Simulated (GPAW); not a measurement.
# AlAs (F-43m): refractive index against wavelength

The refractive index of AlAs (F-43m) below the direct gap (2.06 eV on the mesh) is read from one computed spectrum, n = √(Re ε).

The structure is cubic, space group F-43m (No. 216). The conventional cell has a = 5.661 Å, b = 5.661 Å, c = 5.661 Å, α = 90.00°, β = 90.00°, γ = 90.00°. As on site c is surrounded by 4 Al at 2.45 Å. Around Al on site a lie 4 As at 2.45 Å.

Method: GPAW 26.7.0, PBE, RPA, k-mesh 11×11×11, local fields up to 50 eV, Lorentzian half width 0.12 eV.

Launch of the response step: `OMP_NUM_THREADS=1 python df.py`. The run took 81 s, its band step included, on 1 thread of Arm Neoverse V1 (shared host).

```tsv
wavelength (nm)	photon energy E (eV)	n
3000	0.413	2.9824
2000	0.620	2.9986
1550	0.800	3.0187
1310	0.946	3.0395
1064	1.165	3.0793
850	1.459	?
```

In the single-oscillator model n² − 1 = E₀E_d/(E₀² − E²), so 1/(n² − 1) = E₀/E_d − E²/(E₀E_d) is linear in E².

Working, on the rows shown:

| x = E² (eV²) | y = 1/(n² − 1) |
| --- | --- |
| 0.170801 | 0.126667 |
| 0.384302 | 0.125131 |
| 0.639837 | 0.123266 |
| 0.895757 | 0.12138 |
| 1.35784 | 0.117895 |

Means: x̄ = 0.68971, ȳ = 0.12287. Σ(x − x̄)(y − ȳ) = -0.006311, Σ(x − x̄)² = 0.8539. Slope = -0.006311 / 0.8539 = -0.007391; intercept = ȳ − slope · x̄ = 0.12797. Turned back into n, the line misses the rows shown by at most 0.0004.

Problem. Predict the last column of the withheld row from the fit.

Solution. At x = 2.1276 the line gives y = 0.11224, that is 3.1479. The run gave 3.1531, so the extrapolation is off by 0.0052, 3 % of the range in the table.

Refitted with all rows, the slope is -0.007581 and the intercept 0.12807. These give E₀ = √(intercept/−slope) = 4.11 eV and E_d = E₀/intercept = 32.1 eV; E₀ is 2.0 times the direct gap. The electronic limit at long wavelengths, without lattice vibrations, is n = √(1 + 1/intercept) = 2.968. Excitons are left out; PBE gaps are as a rule too small. The values come from a sum over the points of one k-mesh and carry its error, which grows as the direct gap shrinks. Spin-orbit coupling is left out.

[Logs are printed without paths, hosts, clocks, repeated set-up lines and the standing remarks that a program may print on its own settings, such as how far it seeks lower states.]
